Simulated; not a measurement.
## YbAl3 (Pm-3m): phonon inputs changed

Which inputs matter for the phonons of YbAl3 (Pm-3m), and which break the run?

Calculated with an electronic-structure code; DFT PBEsol, scalar-relativistic, plane waves, PAW.

### 1. Starting point

It takes space group Pm-3m (No. 221, cubic). The conventional cell has a = 4.175 Å, b = 4.175 Å, c = 4.175 Å, α = 90.00°, β = 90.00°, γ = 90.00°. Yb has 12 Al at 2.95 Å nearest. Al has 4 Yb at 2.95 Å and 8 Al at 2.95 Å nearest. Farther neighbours are not listed.

### 2. Zone-centre response

The cell comes from relaxations at this level that are not shown. The zone centre comes first: it holds the modes that light can see, as far as symmetry allows. No field response is asked, since the mesh shows no gap.

input.yaml reads:

```yaml
crystal:
  lattice:
    - [4.1754655244, 0.0, 0.0]
    - [0.0, 4.1754655244, 0.0]
    - [0.0, 0.0, 4.1754655244]
  atoms:
    - { symbol: Yb, position: [0.0, 0.0, 0.0] }
    - { symbol: Al, position: [0.0, 0.5, 0.5] }
    - { symbol: Al, position: [0.5, 0.5, 0.0] }
    - { symbol: Al, position: [0.5, 0.0, 0.5] }
kpoints:
  mp_grid: { grid: [12, 12, 12] }
hamiltonian:
  xc: pbesol
scf:
  occupations: { method: methfessel_paxton, width: 0.2 }
output:
  eigenvalues: true
phonons:
  method: dfpt
```

Run with:

```bash
> dft run input.yaml --threads 4 --pin off --max-ram 14336MiB --backend cpu --events-out ev --progress --plain --runs-dir out
```

Numbers of over 12 decimals in the logs are rounded to 6 here.

What it wrote:

```text
zone centre: on kpoints.mp_grid the ground state, and the responses unless they are solved on pairs of k-points, stand on 343 of the mesh's 1728 k-points, reduced under 8 symmetry operations, with k and −k counted as one. Each operation leaves every solved displacement unchanged or reverses it
Engine: dft, aarch64-unknown-linux-gnu
Pseudopotentials: kind: paw
Pseudopotential: Yb, paw, valence charge 24, recommended cutoff 420 eV (normal), Yb.paw
Pseudopotential: Al, paw, valence charge 3, recommended cutoff 420 eV (normal), Al.paw
Functional definition: PBEsol
  exchange = pbesol_x
  correlation = pbesol_c
Crystal: 4 atoms, lattice volume = 72.797 Å³
Basis set: ecut = 420 eV, 1365 PW (Γ), exchange–correlation on 60×60×60 points (8 copies of the dense FFT grid, shifted against one another)
Bands: 21, of which v1, the nominal top of the filled ones, is band 17 counted from 1 (16 counted from 0)
Symmetry: 48 space group operations
k-points: 343 of 1728 (irreducible under 8 space group operations)
Non-local potential: Yb, projectors of the file, l = 0: 3, l = 1: 2, l = 2: 2, l = 3: 3
Non-local potential: Al, projectors of the file, l = 0: 2, l = 1: 2, l = 2: 1
PAW form: soft (Blöchl's): semilocal exchange-correlation on the pseudo side does not see the compensation charge
PAW frozen core: Yb, regenerated for the run's functional, and the local potential with it (the file was generated under x = pbe(κ = 0.804, μ = 0.219515), c = pbe(β = 0.066725))
PAW frozen core: Al, regenerated for the run's functional, and the local potential with it (the file was generated under x = pbe(κ = 0.804, μ = 0.219515), c = pbe(β = 0.066725))
PAW one-centre angular grid: Yb, 590 points (default); XC on 64 Gauss nodes
PAW one-centre angular grid: Al, 110 points (default); XC on 64 Gauss nodes
Initial density: superposition of atomic densities (chi_scale 0.1, normalization cell)
Initial wavefunctions: pseudopotential atomic-orbital guess
Functional: x = pbesol(κ = 0.804, μ = 0.123457), c = pbesol(β = 0.046)
SCF iter   1: F=—  HF=-15252.675866 eV  |F-HF|=—  |Δ(HF+E_count)|=         —  Δρ=1.75e-1  dr2=1.91e1  ethr=3.10e-3  ⟨swp⟩=6.3  Hψ=37771  notcnv=0
preconditioner: auto → Kerker (q_TF=auto, 2.391 Å⁻¹)  [metal: Δε(μ)=0.001 eV  Ē_g=8.172 eV  σ=0.200 eV  W_gap=0.00  n_scr=18 (ndim 8)  ℏωp=24.2 eV  f_vac=0.000  D(μ)=16.54/eV (n_scr^D=340)]
SCF iter   2: F=—  HF=-15251.877359 eV  |F-HF|=—  |Δ(HF+E_count)|=   7.99e-1  S|Δr|=    0.00e0  Δρ=7.58e-2  dr2=3.69e0  ethr=3.10e-3  ⟨swp⟩=2.7  Hψ=14234  notcnv=0
SCF iter   3: F=—  HF=-15251.653561 eV  |F-HF|=—  |Δ(HF+E_count)|=   2.24e-1  S|Δr|=    0.00e0  Δρ=6.09e-3  dr2=3.48e-2  ethr=3.10e-3  ⟨swp⟩=1.9  Hψ=8248  notcnv=0
SCF iter   4: F=—  HF=-15251.641980 eV  |F-HF|=—  |Δ(HF+E_count)|=   1.16e-2  S|Δr|=    0.00e0  Δρ=1.41e-3  dr2=1.88e-3  ethr=1.06e-4  ⟨swp⟩=2.1  Hψ=15990  notcnv=0
SCF iter   5: F=—  HF=-15251.642860 eV  |F-HF|=—  |Δ(HF+E_count)|=   8.80e-4  S|Δr|=    0.00e0  Δρ=2.95e-3  dr2=5.87e-3  ethr=5.71e-6  ⟨swp⟩=3.1  Hψ=16080  notcnv=0
SCF iter   6: F=—  HF=-15251.640723 eV  |F-HF|=—  |Δ(HF+E_count)|=   2.14e-3  S|Δr|=    0.00e0  Δρ=3.02e-4  dr2=7.83e-5  ethr=5.71e-6  ⟨swp⟩=2.0  Hψ=12875  notcnv=0
SCF iter   7: F=—  HF=-15251.640690 eV  |F-HF|=—  |Δ(HF+E_count)|=   3.35e-5  S|Δr|=    0.00e0  Δρ=8.75e-5  dr2=7.41e-6  ethr=2.37e-7  ⟨swp⟩=2.0  Hψ=12020  notcnv=0
SCF iter   8: F=—  HF=-15251.640689 eV  |F-HF|=—  |Δ(HF+E_count)|=   3.59e-7  S|Δr|=    0.00e0  Δρ=1.10e-5  dr2=1.97e-7  ethr=2.25e-8  ⟨swp⟩=2.4  Hψ=12022  notcnv=0
SCF iter   9: F=—  HF=-15251.640689 eV  |F-HF|=—  |Δ(HF+E_count)|=   2.56e-7  S|Δr|=    0.00e0  Δρ=5.02e-6  dr2=3.20e-8  ethr=5.96e-10  ⟨swp⟩=2.0  Hψ=11679  notcnv=0
SCF iter  10: F=—  HF=-15251.640689 eV  |F-HF|=—  |Δ(HF+E_count)|=   3.89e-9  S|Δr|=    0.00e0  Δρ=4.28e-7  dr2=9.04e-11  ethr=9.68e-11  ⟨swp⟩=2.8  Hψ=12862  notcnv=0
SCF iter  11: F=—  HF=-15251.640689 eV  |F-HF|=—  |Δ(HF+E_count)|=  2.55e-11  S|Δr|=    0.00e0  Δρ=7.52e-8  dr2=4.70e-12  ethr=1.00e-12  ⟨swp⟩=8.5  Hψ=44690  notcnv=0
SCF iter  12: F=-15251.640689 eV  HF=-15251.640689 eV  |F-HF|=0.00e0  |Δ(HF+E_count)|=  1.82e-12  S|Δr|=    0.00e0  Δρ=1.91e-8  dr2=2.98e-13  ethr=1.00e-12  ⟨swp⟩=5.7  Hψ=32708  notcnv=0
the search or the solves at the SCF's close seem to have found levels that the self-consistency loop had missed (the run counts 6). By its estimate they hold under 1e-12 electrons; where the run keeps them, the occupations were computed again with them
SCF 1 converged in 12 iterations: F = -15251.640689 eV  dr2 = 2.98e-13
  greatest PAW one-centre occupation: 0.997 electrons in one spin orbital (limit 2), on the Yb atom at site 0 (counted from 0), in its partial waves of l = 0
DFPT response loops at Γ: preconditioner auto → Kerker (q_TF=auto, 2.391 Å⁻¹) (partly filled bands, converged f_vac=0.000); β = 1.00, the filter's whole step (`scf.mixing.beta` (0.50) is not read by the response loops under this deck's `scf.mixing.preconditioner`; to damp them name `kerker` or `kerker_dos`, under which they read `scf.mixing.beta`, and type it under 1.00, their step now; both keys bind the ground state too); Broyden in place of MSR1
SCF converged after 12 iterations
Stability not checked: this state was not tested for a lower state beside it, because cold or Methfessel-Paxton smearing, or corrected tetrahedra, fill the levels in a way that the test cannot read (fill_not_monotonic; see scf.lower_state_search)
Free energy (F): -15251.640689 eV
Harris-Foulkes:  -15251.640689 eV  (|F-HF|=0.00e0)
Internal energy: -15251.750687 eV  (E = F + TS)
E sigma→0 (E₀):  -15251.668188 eV
Entropy (-TS):   0.109998 eV (27.499 meV/atom)
Fermi energy:    10.252956 eV
Step filling:    the computed levels leave a gap of 0.0112 eV = 0.1 smearing widths at the electron count; against every level under it full and every level over it empty, smearing changes F+E_penalty+E_count by +27.164 meV and its σ→0 estimate by -0.335 meV
--- Per-component energies (eV) ---
  E_band       = 54.155978
  E_kinetic    = 436.500448
  E_local      = -7111.869844  (includes V_loc(G=0)·N_el)
  E_nonlocal   = 567.095392
  E_hartree    = 3171.018454
  E_xc         = -285.775134
  E_vxc        = -297.513207  (∫ρ·V_xc dr)
  E_paw        = -8591.627323  (= ΣΔE_a)
  E_vpaw       = 117.906337  (= ΣTr[D̂ρ^β])
  E_aug_tail   = -0.000005  (compensation charges beyond the density's cutoff)
  E_ewald      = -3438.279286
  E_core_change = 1.186611  (= ΣΔE_core)
  E_smearing   = 0.109998  (= −TS)
  E_closure    = 0.000000  (closes the sum)
  Σ components = -15251.640689   (vs F -15251.640689, Δ=0.00e0)
--- Band table (eV; the first three rows and the last of 343) ---
  k-point 0: bands = [... 13 lower, 10.0093, 10.2324, 10.2324, 10.2324, 11.9411, 13.0688, 13.0688, 13.0688]
  k-point 1: bands = [... 13 lower, 10.0077, 10.2196, 10.2196, 10.2473, 12.2688, 12.9205, 12.9205, 13.1066]
  k-point 2: bands = [... 13 lower, 10.0035, 10.1821, 10.1821, 10.3443, 12.6323, 12.6323, 13.0597, 13.2151]
  k-point 342: bands = [... 13 lower, 10.0035, 10.0336, 10.0336, 10.0336, 10.0773, 11.6173, 15.7045, 15.7045]
--- Phonons (Γ-DFPT): 3 representative perturbations + reference, on 343 of 1728 k-points (Σ response iterations 9) ---
  k mesh reduced under 8 symmetry operations, with k and −k counted as one. Each operation leaves every solved displacement unchanged or reverses it
  ASR residual: 1.611e-5 → 0.000e0 eV/Å²; symmetrization residual: 2.033e-6 eV/Å²
  ASR residual per site (eV/Å²): 2.80e-6 1.61e-5 1.61e-5 1.61e-5
  Γ frequencies (cm⁻¹): 0.00 0.00 0.00 182.14 182.14 182.14 239.13 239.13 239.13 267.63 267.63 267.63
  non-analytic LO–TO correction: not included (Born effective charges unavailable; polar crystals: no LO–TO splitting at Γ)
```

It took 48 s on 4 threads of Arm Neoverse V2, shared host; peak memory 1.8 GiB.

Numbers from this step:

| Quantity | Value |
| --- | --- |
| volume per atom | 18.20 Å³ |
| gap on the k-mesh | 0 eV |
| sum-rule residual before enforcement | 1.61e-5 eV/Å² |
| point group | m-3m |
| highest optical mode at the zone centre (no LO-TO term) | 267.6 cm⁻¹ |
| lowest optical zone-centre mode | 182.1 cm⁻¹ |

Patterns of degenerate modes are one choice out of their space. The modes at Γ (shares of kinetic energy by element, %):

```tsv
mode	frequency (cm⁻¹)	symmetry	Yb %	Al %
1	0.0	acoustic	68	32
2	0.0	acoustic	68	32
3	0.0	acoustic	68	32
4	182.1	T1u	20	80
5	182.1	T1u	20	80
6	182.1	T1u	20	80
7	239.1	T2u	0	100
8	239.1	T2u	0	100
9	239.1	T2u	0	100
10	267.6	T1u	12	88
11	267.6	T1u	12	88
12	267.6	T1u	12	88
```

Displacements in mode 4 (182.1 cm⁻¹), the largest set to 1:
```
Yb1 -0.20 -0.01 -0.01
Al2  1.00  0.01  0.01
Al3  0.14  0.01  0.06
Al4  0.14  0.06  0.01
```

Displacements in mode 10 (267.6 cm⁻¹), the largest set to 1:
```
Yb1 -0.22 -0.03  0.00
Al2 -0.56  0.14 -0.02
Al3  1.00  0.14  0.01
Al4  1.00 -0.08 -0.02
```

Before it was imposed, the acoustic sum rule was missed by 1.6e-5 eV/Å². Small misses are needed for a sound result but don't prove that mesh and cutoff are converged. The lowest optical mode is real, 182 cm⁻¹.

### 3. Phonons on a q mesh

Stability and thermal properties need the whole zone. Linear response on a 4×4×4 q mesh gives force constants as far as a supercell of that size would.

Edit input.yaml of step 2 so:

```diff
@@ -20 +20,8 @@
   method: dfpt
+  qmesh: [4, 4, 4]
+  temperatures: { t_max: 1000, t_step: 50 }
+  qpath:
+    path:
+      - [[0.0, 0.0, 0.0], [0.0, 0.5, 0.0], [0.5, 0.5, 0.0], [0.0, 0.0, 0.0], [0.5, 0.5, 0.5], [0.0, 0.5, 0.0]]
+      - [[0.5, 0.5, 0.5], [0.5, 0.5, 0.0]]
+    npoints: 10
```

What it wrote:

```text
[...]
Crystal: 4 atoms, lattice volume = 72.797 Å³
Basis set: ecut = 420 eV, 1365 PW (Γ), exchange–correlation on 60×60×60 points (8 copies of the dense FFT grid, shifted against one another)
Bands: 21, of which v1, the nominal top of the filled ones, is band 17 counted from 1 (16 counted from 0)
Symmetry: 48 space group operations
k-points: 84 of 1728
[...]
SCF iter   1: F=—  HF=-15252.675922 eV  |F-HF|=—  |Δ(HF+E_count)|=         —  Δρ=1.75e-1  dr2=1.91e1  ethr=3.10e-3  ⟨swp⟩=6.2  Hψ=9166  notcnv=0
[...]
SCF iter  12: F=-15251.640689 eV  HF=-15251.640689 eV  |F-HF|=3.64e-12  |Δ(HF+E_count)|=  1.82e-12  S|Δr|=    0.00e0  Δρ=2.08e-8  dr2=3.10e-13  ethr=1.00e-12  ⟨swp⟩=5.9  Hψ=8384  notcnv=0
[...]
SCF 1 converged in 12 iterations: F = -15251.640689 eV  dr2 = 3.10e-13
[...]
phonons: the bands overlap, so this run is a metal and interpolates without the dipole-dipole term. If the crystal is really an insulator or semiconductor, its LO-TO splitting is missing
NSCF: frozen V_eff on 84 k-points
WARN: eigensolver did not converge in 19 slots of this pass, the one above among them; of largest residual over every band (k=15): 1 band(s) unlocked (lowest unlocked band 20, counted from 0; max residual 3.30e-2 eV among the unlocked bands, 3.30e-2 eV over every band); of lowest unlocked band (k=15): band 20
[...]
DFPT response loops at q = (0, 0, 0) (fractional): preconditioner auto → Kerker (q_TF=auto, 2.391 Å⁻¹) (partly filled bands, converged f_vac=0.000); β = 1.00, the filter's whole step (`scf.mixing.beta` (0.50) is not read by the response loops under this deck's `scf.mixing.preconditioner`; to damp them name `kerker` or `kerker_dos`, under which they read `scf.mixing.beta`, and type it under 1.00, their step now; both keys bind the ground state too); Broyden in place of MSR1
[...]
SCF converged after 12 iterations
[...]
Free energy (F): -15251.640689 eV
[...]
Internal energy: -15251.750687 eV  (E = F + TS)
E sigma→0 (E₀):  -15251.668188 eV
Entropy (-TS):   0.109998 eV (27.499 meV/atom)
Fermi energy:    10.252956 eV
[...]
--- Band table (eV; the first three rows and the last of 84) ---
  k-point 0: bands = [... 13 lower, 10.0093, 10.2324, 10.2324, 10.2324, 11.9411, 13.0688, 13.0688, 13.0688]
  k-point 1: bands = [... 13 lower, 10.0077, 10.2196, 10.2196, 10.2473, 12.2688, 12.9205, 12.9205, 13.1066]
  k-point 2: bands = [... 13 lower, 10.0035, 10.1821, 10.1821, 10.3443, 12.6323, 12.6323, 13.0597, 13.2151]
  k-point 83: bands = [... 13 lower, 10.0035, 10.0336, 10.0336, 10.0336, 10.0773, 11.6173, 15.7045, 15.7045]
--- Phonons (Γ-DFPT): 3 representative perturbations + reference (Σ response iterations 9) ---
  ASR residual: 1.918e-5 → 0.000e0 eV/Å²; symmetrization residual: 2.747e-6 eV/Å²
  ASR residual per site (eV/Å²): 1.92e-5 1.61e-5 1.61e-5 1.61e-5
[...]
--- Phonons (arbitrary-q DFPT): 10 irreducible q on the 4×4×4 mesh ---
  q = [0.0000, 0.0000, 0.0000] (star 1, of the zone-centre solve; hermiticity 5.64e-7, symmetrization 1.19e-11): -0.00 0.00 0.00 182.14 182.14 182.14 239.13 239.13 239.13 267.63 267.63 267.63
  q = [0.0000, 0.0000, 0.2500] (star 6, 7 solved perturbations in 3612 linear systems a pass and spin channel, the states on 588 of 1728 k-point pairs; hermiticity 6.21e-7, symmetrization 1.43e-12): 67.79 67.79 89.70 181.55 181.55 185.20 243.85 243.85 253.24 259.50 265.55 265.55
[...]
q = [0.0000, 0.2500, -0.5000] (star 12, 12 solved perturbations on 588 of 1728 k-point pairs; hermiticity 6.41e-7, symmetrization 7.47e-14): 103.86 114.04 117.49 159.90 179.65 216.81 239.12 251.78 253.20 256.71 259.87 276.48
[...]
sum rule: each row above includes the acoustic sum rule's correction from the zone centre's row sums; it moved no ω² by more than (0.40 cm⁻¹)²
  mesh force constants: q→R imaginary residual 1.40e-18; ASR residual 1.918e-5 → 0.000e0 eV/Å²; symmetrization residual 5.329e-15 eV/Å²
  interpolated dispersion: 62 rows × 12 modes
  density of states and harmonic sums: on the 16×16×16 q-mesh, interpolated from the force constants of a 4×4×4 supercell (no non-analytic term)
  largest difference from the sums on the solved wave vectors: F 1.32e-2 eV, S 1.72e-5 and C_V 3.98e-6 eV/K
  zero-point energy: 0.148241 eV/cell   skipped modes (ω ≤ 0): 3   left out of the sums: 6.10e-5 of the cell's modes: C_V's classical limit lies that fraction below 3 k_B per atom; for a crystal, a wire or a layer, F and S can be off by more, and a phonons.interpolated_qmesh denser along its periods is the remedy for the sampling
```

Wall time 21 min (4 threads); peak memory 6 GiB; 82 min of CPU time.

Numbers from this step:

```
sum-rule residual before enforcement                    : 1.92e-5 eV/Å²
lowest frequency on the path                            : 0 cm⁻¹
highest frequency on the path or at a solved wavevector : 288.4 cm⁻¹
mean frequency                                          : 199.3 cm⁻¹
Debye temperature (second moment)                       : 391 K
logarithmic mean frequency                              : 184.9 cm⁻¹
lowest mode on the q mesh (acoustic modes at Γ apart)   : 67.79 cm⁻¹
zero-point energy per atom                              : 37.06 meV
heat capacity at 300 K                                  : 22.96 J/(mol atoms K)
vibrational entropy at 300 K                            : 28.96 J/(mol atoms K)
```

Frequencies (cm⁻¹) solved at each irreducible wavevector; negative means imaginary. Frequencies by wavevector, by row:

```tsv
q in reciprocal lattice units	star	mode 1	mode 2	mode 3	mode 4	mode 10	mode 11	mode 12
0 0 0	1	0	0	0	182.1	267.6	267.6	267.6
0 0 0.25	6	67.8	67.8	89.7	181.6	259.5	265.6	265.6
0 0 -0.5	3	106.8	106.8	128.1	171.3	259.2	259.2	263.9
0 0.25 0.25	12	75.3	92.8	117.8	165.9	262.5	262.6	269
0 0.25 -0.5	12	103.9	114	117.5	159.9	256.7	259.9	276.5
0 -0.5 -0.5	3	109.5	109.5	131.3	145.1	265.5	265.5	282.7
0.25 0.25 0.25	8	87.1	87.1	128.6	163.1	266.7	273	273
0.25 0.25 -0.5	12	99.6	106.4	116.5	152.7	268.6	270	283.3
0.25 -0.5 -0.5	6	98.1	98.1	111.5	137.2	279.5	279.5	285
-0.5 -0.5 -0.5	1	85.9	85.9	85.9	124.3	288.4	288.4	288.4
```

Symmetry leaves 10 wavevectors to solve. The lowest mode among them, the acoustic zeros apart, lies at q = (0, 0, 0.25) and is real, 67.8 cm⁻¹.

(Continued in part 2 of 2.)

[Logs are printed without paths, hosts, clocks, repeated set-up lines and the standing remarks that a program may print on its own settings, such as how far it seeks lower states.]

[Hosts, paths, dates, database ids (printed as entryN), source tags and the programs' standing remarks are cut or masked in the printed files.]
